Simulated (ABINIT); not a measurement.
An input for ABINIT 10.8.3 (AgCl (Pm-3m)):

```
acell 3*1.0 Angstrom
rprim 
  3.433973000000 0.000000000000 0.000000000000
  0.000000000000 3.433973000000 0.000000000000
  0.000000000000 0.000000000000 3.433973000000
ntypat 2
znucl 47 17
natom 2
typat 1 2
xred 
  0.000000000000 0.000000000000 0.000000000000
  0.500000000000 0.500000000000 0.500000000000
pp_dirpath "pseudos"
pseudos "Ag.upf, Cl.upf"
ecut 39
ngkpt 4 4 4
nshiftk 1
shiftk 0 0 0
kptopt 1
chksymbreak 0
istwfk *1
occopt 1
irdwfk 1
optdriver 4
nband 62
gwcalctyp 10
ecutsigx 39
symsigma 1
nkptgw 10
kptgw 
  0.0000000000 0.0000000000 0.0000000000
  0.2500000000 0.0000000000 0.0000000000
  0.5000000000 0.0000000000 0.0000000000
  0.2500000000 0.2500000000 0.0000000000
  0.5000000000 0.2500000000 0.0000000000
  0.5000000000 0.5000000000 0.0000000000
  0.2500000000 0.2500000000 0.2500000000
  0.5000000000 0.2500000000 0.2500000000
  0.5000000000 0.5000000000 0.2500000000
  0.5000000000 0.5000000000 0.5000000000
bdgw 
  6 32
  6 32
  6 32
  6 32
  6 32
  6 32
  6 32
  6 32
  6 32
  6 32
ecuteps 4.8
irdscr 1
ppmodel 1
irdqps 1
indata_prefix "in"
outdata_prefix "out"
tmpdata_prefix "tmp"
```

```sh
OMP_NUM_THREADS=1 mpirun -n 4 abinit run.abi > log
```

How long will it take on 4 MPI ranks of Arm Neoverse V1, shared host, and how much memory?

It took 2.3 min; on shared hardware allow 68 s to 4.5 min. Peak host memory was 1.8 GiB.

[Paths, hosts, dates, memory and timing lines, banners, echoed tables and standing remarks are left out of the program output.]

[Logs are printed without paths, hosts, clocks, repeated set-up lines and the standing remarks that a program may print on its own settings, such as how far it seeks lower states.]

[Runs of the session that timed out or met a known fault of the program may be left out.]

[Hosts, paths, dates, database ids (printed as entryN), source tags and the programs' standing remarks are cut or masked in the printed files.]

[G0W0 gaps are taken among the corrected bands and points alone; a level outside them can change the order at an edge.]

[Where the unnamed code stands beside ABINIT at settings called matched, ABINIT's density can come from a denser mesh and the files from another edition; pairs whose starting gaps differed by over 0.03 eV were left out, so agreement reads better than it is.]
